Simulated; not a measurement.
## Preparing YPO4 (I4_1/amd) as a host crystal

Aim: the runs on the perfect crystal YPO4 (I4_1/amd) that a defect calculation needs first.

Method: plane-wave PAW DFT, LDA; single point of the host's primitive cell on a dense mesh, in the first sound run; inputs show where later runs differ.

Report form: the programs' logs are mostly left out.

### 1. The structure

It takes space group I4_1/amd (No. 141, tetragonal). Conventional cell: a = 6.812 Å, b = 6.812 Å, c = 5.961 Å, α = 90.00°, β = 90.00°, γ = 90.00°. Nearest to Y lie 8 O at 2.27 to 2.35 Å. P has 4 O at 1.54 Å nearest. Nearest to O lie 1 P at 1.54 Å and 2 Y at 2.27 to 2.35 Å. Farther neighbours and most contacts between anions are not listed.

### 2. Primitive cell on a dense mesh

A dense mesh gives the host's converged energy, against which the supercell's sampling is tested.

File dense/input.yaml:

```yaml
crystal:
  lattice:
    - [-3.4060016111, 3.4060016111, 2.9806601065]
    - [3.4060016111, -3.4060016111, 2.9806601065]
    - [3.4060016111, 3.4060016111, -2.9806601065]
  atoms:
    - { symbol: "Y", position: [0.0, 0.0, 0.0] }
    - { symbol: "Y", position: [0.75, 0.25, 0.5] }
    - { symbol: P, position: [0.25, 0.75, 0.5] }
    - { symbol: P, position: [0.5, 0.5, 0.0] }
    - { symbol: O, position: [0.1626924576, 0.3389202657, 0.8237721919] }
    - { symbol: O, position: [0.0889202657, 0.7651480738, 0.6762278081] }
    - { symbol: O, position: [0.0889202657, 0.4126924576, 0.3237721919] }
    - { symbol: O, position: [0.5151480738, 0.3389202657, 0.1762278081] }
    - { symbol: O, position: [0.6610797343, 0.4848519262, 0.8237721919] }
    - { symbol: O, position: [0.5873075424, 0.9110797343, 0.6762278081] }
    - { symbol: O, position: [0.2348519262, 0.9110797343, 0.3237721919] }
    - { symbol: O, position: [0.6610797343, 0.8373075424, 0.1762278081] }
basis:
  ecutwfc: 420
  xc_grid: 2
hamiltonian:
  xc: lda
kpoints:
  mp_grid: { grid: [6, 6, 6] }
scf:
  occupations: { method: fermi_dirac, width: 0.01 }
  max_iter: 80
```

On the command line:

```
dft run input.yaml --threads 4 --pin off --max-ram 15073MiB --backend cpu --events-out ev --progress --plain --runs-dir out
```

Elapsed: 2.9 s, on 4 threads of Arm Neoverse V1, shared host; peak memory 0.54 GiB; 11 s of CPU time.

### 3. Self-consistent run

This step: plane-wave PAW DFT, LDA; single point of the defect-free supercell, a test of its k-points.

System of this step: YPO4 (I4_1/amd). The cell holds 192 atoms: 32 Y, 32 P and 128 O. Its edges and angles: a = 13.624 Å, b = 13.624 Å, c = 11.923 Å, α = 90.0°, β = 90.0°, γ = 90.0°.

File pristine.sampling/input.yaml:

```yaml
crystal:
  lattice:
    - [13.6240064443, 0.0, 0.0]
    - [0.0, 13.6240064443, 0.0]
    - [0.0, 0.0, 11.922640426]
  atoms:
    - { symbol: "Y", position: [0.0, 0.0, 0.0] }
    - { symbol: "Y", position: [0.25, 0.25, 0.25] }
    - { symbol: "Y", position: [0.0, 0.25, 0.125] }
    - { symbol: "Y", position: [0.25, 0.0, 0.375] }
    - { symbol: P, position: [0.0, 0.25, 0.375] }
    - { symbol: P, position: [0.25, 0.0, 0.125] }
    - { symbol: P, position: [0.0, 0.0, 0.25] }
    - { symbol: P, position: [0.25, 0.25, 0.0] }
    - { symbol: O, position: [0.0, 0.4118860959, 0.1694601328] }
    - { symbol: O, position: [0.25, 0.161886096, 0.4194601328] }
    - { symbol: O, position: [0.088113904, 0.25, 0.2944601328] }
    - { symbol: O, position: [0.3381139041, 0.0, 0.0444601328] }
    - { symbol: O, position: [0.161886096, 0.0, 0.0444601328] }
    - { symbol: O, position: [0.4118860959, 0.25, 0.2944601328] }
    - { symbol: O, position: [0.0, 0.088113904, 0.1694601328] }
    - { symbol: O, position: [0.25, 0.3381139041, 0.4194601328] }
    - { symbol: O, position: [0.161886096, 0.25, 0.0805398672] }
    - { symbol: O, position: [0.4118860959, 0.0, 0.3305398672] }
    - { symbol: O, position: [0.0, 0.3381139041, 0.4555398672] }
    - { symbol: O, position: [0.25, 0.088113904, 0.2055398672] }
    - { symbol: O, position: [0.0, 0.161886096, 0.4555398672] }
    - { symbol: O, position: [0.25, 0.4118860959, 0.2055398672] }
    - { symbol: O, position: [0.088113904, 0.0, 0.3305398672] }
    - { symbol: O, position: [0.3381139041, 0.25, 0.0805398672] }
    - { symbol: "Y", position: [0.0, 0.0, 0.5] }
    - { symbol: "Y", position: [0.25, 0.25, 0.75] }
    - { symbol: "Y", position: [0.0, 0.25, 0.625] }
    - { symbol: "Y", position: [0.25, 0.0, 0.875] }
    - { symbol: P, position: [0.0, 0.25, 0.875] }
    - { symbol: P, position: [0.25, 0.0, 0.625] }
    - { symbol: P, position: [0.0, 0.0, 0.75] }
    - { symbol: P, position: [0.25, 0.25, 0.5] }
    - { symbol: O, position: [0.0, 0.4118860959, 0.6694601329] }
    - { symbol: O, position: [0.25, 0.161886096, 0.9194601328] }
    - { symbol: O, position: [0.088113904, 0.25, 0.7944601329] }
    - { symbol: O, position: [0.3381139041, 0.0, 0.5444601329] }
    - { symbol: O, position: [0.161886096, 0.0, 0.5444601329] }
    - { symbol: O, position: [0.4118860959, 0.25, 0.7944601329] }
    - { symbol: O, position: [0.0, 0.088113904, 0.6694601329] }
    - { symbol: O, position: [0.25, 0.3381139041, 0.9194601328] }
    - { symbol: O, position: [0.161886096, 0.25, 0.5805398671] }
    - { symbol: O, position: [0.4118860959, 0.0, 0.8305398671] }
    - { symbol: O, position: [0.0, 0.3381139041, 0.9555398672] }
    - { symbol: O, position: [0.25, 0.088113904, 0.7055398671] }
    - { symbol: O, position: [0.0, 0.161886096, 0.9555398672] }
    - { symbol: O, position: [0.25, 0.4118860959, 0.7055398671] }
    - { symbol: O, position: [0.088113904, 0.0, 0.8305398671] }
    - { symbol: O, position: [0.3381139041, 0.25, 0.5805398671] }
    - { symbol: "Y", position: [0.0, 0.5, 0.0] }
    - { symbol: "Y", position: [0.25, 0.75, 0.25] }
    - { symbol: "Y", position: [0.0, 0.75, 0.125] }
    - { symbol: "Y", position: [0.25, 0.5, 0.375] }
    - { symbol: P, position: [0.0, 0.75, 0.375] }
    - { symbol: P, position: [0.25, 0.5, 0.125] }
    - { symbol: P, position: [0.0, 0.5, 0.25] }
    - { symbol: P, position: [0.25, 0.75, 0.0] }
    - { symbol: O, position: [0.0, 0.911886096, 0.1694601328] }
    - { symbol: O, position: [0.25, 0.661886096, 0.4194601328] }
    - { symbol: O, position: [0.088113904, 0.75, 0.2944601328] }
    - { symbol: O, position: [0.3381139041, 0.5, 0.0444601328] }
    - { symbol: O, position: [0.161886096, 0.5, 0.0444601328] }
    - { symbol: O, position: [0.4118860959, 0.75, 0.2944601328] }
    - { symbol: O, position: [0.0, 0.588113904, 0.1694601328] }
    - { symbol: O, position: [0.25, 0.8381139041, 0.4194601328] }
    - { symbol: O, position: [0.161886096, 0.75, 0.0805398672] }
    - { symbol: O, position: [0.4118860959, 0.5, 0.3305398672] }
    - { symbol: O, position: [0.0, 0.8381139041, 0.4555398672] }
    - { symbol: O, position: [0.25, 0.588113904, 0.2055398672] }
    - { symbol: O, position: [0.0, 0.661886096, 0.4555398672] }
    - { symbol: O, position: [0.25, 0.911886096, 0.2055398672] }
    - { symbol: O, position: [0.088113904, 0.5, 0.3305398672] }
    - { symbol: O, position: [0.3381139041, 0.75, 0.0805398672] }
    - { symbol: "Y", position: [0.0, 0.5, 0.5] }
    - { symbol: "Y", position: [0.25, 0.75, 0.75] }
    - { symbol: "Y", position: [0.0, 0.75, 0.625] }
    - { symbol: "Y", position: [0.25, 0.5, 0.875] }
    - { symbol: P, position: [0.0, 0.75, 0.875] }
    - { symbol: P, position: [0.25, 0.5, 0.625] }
    - { symbol: P, position: [0.0, 0.5, 0.75] }
    - { symbol: P, position: [0.25, 0.75, 0.5] }
    - { symbol: O, position: [0.0, 0.911886096, 0.6694601329] }
    - { symbol: O, position: [0.25, 0.661886096, 0.9194601328] }
    - { symbol: O, position: [0.088113904, 0.75, 0.7944601329] }
    - { symbol: O, position: [0.3381139041, 0.5, 0.5444601329] }
    - { symbol: O, position: [0.161886096, 0.5, 0.5444601329] }
    - { symbol: O, position: [0.4118860959, 0.75, 0.7944601329] }
    - { symbol: O, position: [0.0, 0.588113904, 0.6694601329] }
    - { symbol: O, position: [0.25, 0.8381139041, 0.9194601328] }
    - { symbol: O, position: [0.161886096, 0.75, 0.5805398671] }
    - { symbol: O, position: [0.4118860959, 0.5, 0.8305398671] }
    - { symbol: O, position: [0.0, 0.8381139041, 0.9555398672] }
    - { symbol: O, position: [0.25, 0.588113904, 0.7055398671] }
    - { symbol: O, position: [0.0, 0.661886096, 0.9555398672] }
    - { symbol: O, position: [0.25, 0.911886096, 0.7055398671] }
    - { symbol: O, position: [0.088113904, 0.5, 0.8305398671] }
    - { symbol: O, position: [0.3381139041, 0.75, 0.5805398671] }
    - { symbol: "Y", position: [0.5, 0.0, 0.0] }
    - { symbol: "Y", position: [0.75, 0.25, 0.25] }
    - { symbol: "Y", position: [0.5, 0.25, 0.125] }
    - { symbol: "Y", position: [0.75, 0.0, 0.375] }
    - { symbol: P, position: [0.5, 0.25, 0.375] }
    - { symbol: P, position: [0.75, 0.0, 0.125] }
    - { symbol: P, position: [0.5, 0.0, 0.25] }
    - { symbol: P, position: [0.75, 0.25, 0.0] }
    - { symbol: O, position: [0.5, 0.4118860959, 0.1694601328] }
    - { symbol: O, position: [0.75, 0.161886096, 0.4194601328] }
    - { symbol: O, position: [0.588113904, 0.25, 0.2944601328] }
    - { symbol: O, position: [0.8381139041, 0.0, 0.0444601328] }
    - { symbol: O, position: [0.661886096, 0.0, 0.0444601328] }
    - { symbol: O, position: [0.911886096, 0.25, 0.2944601328] }
    - { symbol: O, position: [0.5, 0.088113904, 0.1694601328] }
    - { symbol: O, position: [0.75, 0.3381139041, 0.4194601328] }
    - { symbol: O, position: [0.661886096, 0.25, 0.0805398672] }
    - { symbol: O, position: [0.911886096, 0.0, 0.3305398672] }
    - { symbol: O, position: [0.5, 0.3381139041, 0.4555398672] }
    - { symbol: O, position: [0.75, 0.088113904, 0.2055398672] }
    - { symbol: O, position: [0.5, 0.161886096, 0.4555398672] }
    - { symbol: O, position: [0.75, 0.4118860959, 0.2055398672] }
    - { symbol: O, position: [0.588113904, 0.0, 0.3305398672] }
    - { symbol: O, position: [0.8381139041, 0.25, 0.0805398672] }
    - { symbol: "Y", position: [0.5, 0.0, 0.5] }
    - { symbol: "Y", position: [0.75, 0.25, 0.75] }
    - { symbol: "Y", position: [0.5, 0.25, 0.625] }
    - { symbol: "Y", position: [0.75, 0.0, 0.875] }
    - { symbol: P, position: [0.5, 0.25, 0.875] }
    - { symbol: P, position: [0.75, 0.0, 0.625] }
    - { symbol: P, position: [0.5, 0.0, 0.75] }
    - { symbol: P, position: [0.75, 0.25, 0.5] }
    - { symbol: O, position: [0.5, 0.4118860959, 0.6694601329] }
    - { symbol: O, position: [0.75, 0.161886096, 0.9194601328] }
    - { symbol: O, position: [0.588113904, 0.25, 0.7944601329] }
    - { symbol: O, position: [0.8381139041, 0.0, 0.5444601329] }
    - { symbol: O, position: [0.661886096, 0.0, 0.5444601329] }
    - { symbol: O, position: [0.911886096, 0.25, 0.7944601329] }
    - { symbol: O, position: [0.5, 0.088113904, 0.6694601329] }
    - { symbol: O, position: [0.75, 0.3381139041, 0.9194601328] }
    - { symbol: O, position: [0.661886096, 0.25, 0.5805398671] }
    - { symbol: O, position: [0.911886096, 0.0, 0.8305398671] }
    - { symbol: O, position: [0.5, 0.3381139041, 0.9555398672] }
    - { symbol: O, position: [0.75, 0.088113904, 0.7055398671] }
    - { symbol: O, position: [0.5, 0.161886096, 0.9555398672] }
    - { symbol: O, position: [0.75, 0.4118860959, 0.7055398671] }
    - { symbol: O, position: [0.588113904, 0.0, 0.8305398671] }
    - { symbol: O, position: [0.8381139041, 0.25, 0.5805398671] }
    - { symbol: "Y", position: [0.5, 0.5, 0.0] }
    - { symbol: "Y", position: [0.75, 0.75, 0.25] }
    - { symbol: "Y", position: [0.5, 0.75, 0.125] }
    - { symbol: "Y", position: [0.75, 0.5, 0.375] }
    - { symbol: P, position: [0.5, 0.75, 0.375] }
    - { symbol: P, position: [0.75, 0.5, 0.125] }
    - { symbol: P, position: [0.5, 0.5, 0.25] }
    - { symbol: P, position: [0.75, 0.75, 0.0] }
    - { symbol: O, position: [0.5, 0.911886096, 0.1694601328] }
    - { symbol: O, position: [0.75, 0.661886096, 0.4194601328] }
    - { symbol: O, position: [0.588113904, 0.75, 0.2944601328] }
    - { symbol: O, position: [0.8381139041, 0.5, 0.0444601328] }
    - { symbol: O, position: [0.661886096, 0.5, 0.0444601328] }
    - { symbol: O, position: [0.911886096, 0.75, 0.2944601328] }
    - { symbol: O, position: [0.5, 0.588113904, 0.1694601328] }
    - { symbol: O, position: [0.75, 0.8381139041, 0.4194601328] }
    - { symbol: O, position: [0.661886096, 0.75, 0.0805398672] }
    - { symbol: O, position: [0.911886096, 0.5, 0.3305398672] }
    - { symbol: O, position: [0.5, 0.8381139041, 0.4555398672] }
    - { symbol: O, position: [0.75, 0.588113904, 0.2055398672] }
    - { symbol: O, position: [0.5, 0.661886096, 0.4555398672] }
    - { symbol: O, position: [0.75, 0.911886096, 0.2055398672] }
    - { symbol: O, position: [0.588113904, 0.5, 0.3305398672] }
    - { symbol: O, position: [0.8381139041, 0.75, 0.0805398672] }
    - { symbol: "Y", position: [0.5, 0.5, 0.5] }
    - { symbol: "Y", position: [0.75, 0.75, 0.75] }
    - { symbol: "Y", position: [0.5, 0.75, 0.625] }
    - { symbol: "Y", position: [0.75, 0.5, 0.875] }
    - { symbol: P, position: [0.5, 0.75, 0.875] }
    - { symbol: P, position: [0.75, 0.5, 0.625] }
    - { symbol: P, position: [0.5, 0.5, 0.75] }
    - { symbol: P, position: [0.75, 0.75, 0.5] }
    - { symbol: O, position: [0.5, 0.911886096, 0.6694601329] }
    - { symbol: O, position: [0.75, 0.661886096, 0.9194601328] }
    - { symbol: O, position: [0.588113904, 0.75, 0.7944601329] }
    - { symbol: O, position: [0.8381139041, 0.5, 0.5444601329] }
    - { symbol: O, position: [0.661886096, 0.5, 0.5444601329] }
    - { symbol: O, position: [0.911886096, 0.75, 0.7944601329] }
    - { symbol: O, position: [0.5, 0.588113904, 0.6694601329] }
    - { symbol: O, position: [0.75, 0.8381139041, 0.9194601328] }
    - { symbol: O, position: [0.661886096, 0.75, 0.5805398671] }
    - { symbol: O, position: [0.911886096, 0.5, 0.8305398671] }
    - { symbol: O, position: [0.5, 0.8381139041, 0.9555398672] }
    - { symbol: O, position: [0.75, 0.588113904, 0.7055398671] }
    - { symbol: O, position: [0.5, 0.661886096, 0.9555398672] }
    - { symbol: O, position: [0.75, 0.911886096, 0.7055398671] }
    - { symbol: O, position: [0.588113904, 0.5, 0.8305398671] }
    - { symbol: O, position: [0.8381139041, 0.75, 0.5805398671] }
basis:
  ecutwfc: 420
  xc_grid: 2
hamiltonian:
  xc: lda
kpoints:
  mp_grid: { grid: [1, 1, 1] }
scf:
  occupations: { method: fermi_dirac, width: 0.01 }
  max_iter: 80
```

Elapsed: 55 s, on 4 threads; peak memory 4 GiB.

Numbers from this step:

- energy over dense mesh: 0.001058 eV/atom

### 4. Defect free supercell relaxed from its symmetric sites

This cell, the one that will hold the defects, is built from the relaxed host. Its coarser k-points can move the atoms a little, so it is relaxed from the symmetric sites, as the reference for the test of stability.

This step: plane-wave PAW DFT, LDA; relaxation of the defect-free supercell from its symmetric sites.

pristine.symmetric/input.yaml, as its differences from pristine.sampling/input.yaml of step 3:

```diff
@@ -208 +208,12 @@
   max_iter: 80
+output:
+  forces: true
+relax:
+  f_tol: 0.01
+  max_steps: 60
+  escape_saddle: false
+checkpoint:
+  write: "../pristine.symmetric.run"
+  compress: false
+  write_wavefunctions: false
+  write_every: 100000
```

Elapsed: 88 s, on 4 threads; peak memory 4 GiB; 5.6 min of CPU time.

Hardly anything moved in the relaxation; the energy changed by under 0.2 meV an atom.

### 5. Defect free supercell relaxed from displaced atoms

This step: plane-wave PAW DFT, LDA; relaxation of the defect-free supercell from random displacements, a test of the host's stability.

pristine.rattled/input.yaml, as its differences from pristine.symmetric/input.yaml of step 4:

```diff
@@ -212,6 +212,6 @@
   f_tol: 0.01
-  max_steps: 60
-  escape_saddle: false
+  max_steps: 120
+  random_displacement: { amplitude: 0.08, seed: 57 }
 checkpoint:
-  write: "../pristine.symmetric.run"
+  write: "../pristine.rattled.run"
   compress: false
```

It took 4.2 min on 4 threads; peak memory 4.1 GiB.

Step by step:

```csv
step,energy less that of the first step (eV),largest force component (eV/Å)
1,0.0000,7.9596
2,-12.2625,4.5653
3,-18.1717,0.1225
4,-18.1883,0.0050
5,-18.1883,0.0050
```

The relaxation ends 95 meV an atom lower than the displaced start, with a largest force component of 0.0050 eV/Å.

### 6. Results

```yaml
supercell_relaxed_in_its_symmetry_less_the_displaced_and_relaxed_one: 0.000 eV
energy_an_atom_at_the_zone_centre_alone_less_that_on_the_dense_mesh: 0.001 eV
```

In words: Step 5: The energy fell by 18.188 eV from the randomly displaced start; the atoms end within 0.005 Å of the sites as typed, once the mean shift is taken out. The displaced cell ends within 0.01 eV of the symmetric one relaxed in its symmetry, so no lower structure shows in this supercell. All at zero temperature.

[Logs are printed without paths, hosts, clocks, repeated set-up lines and the standing remarks that a program may print on its own settings, such as how far it seeks lower states.]

[Hosts, paths, dates, database ids (printed as entryN), source tags and the programs' standing remarks are cut or masked in the printed files.]

[Runs of the host that timed out are not shown.]

[For some hosts the program warned that the k-mesh of the response run may be too coarse for force constants and the static dielectric constant; such warnings are not always shown.]
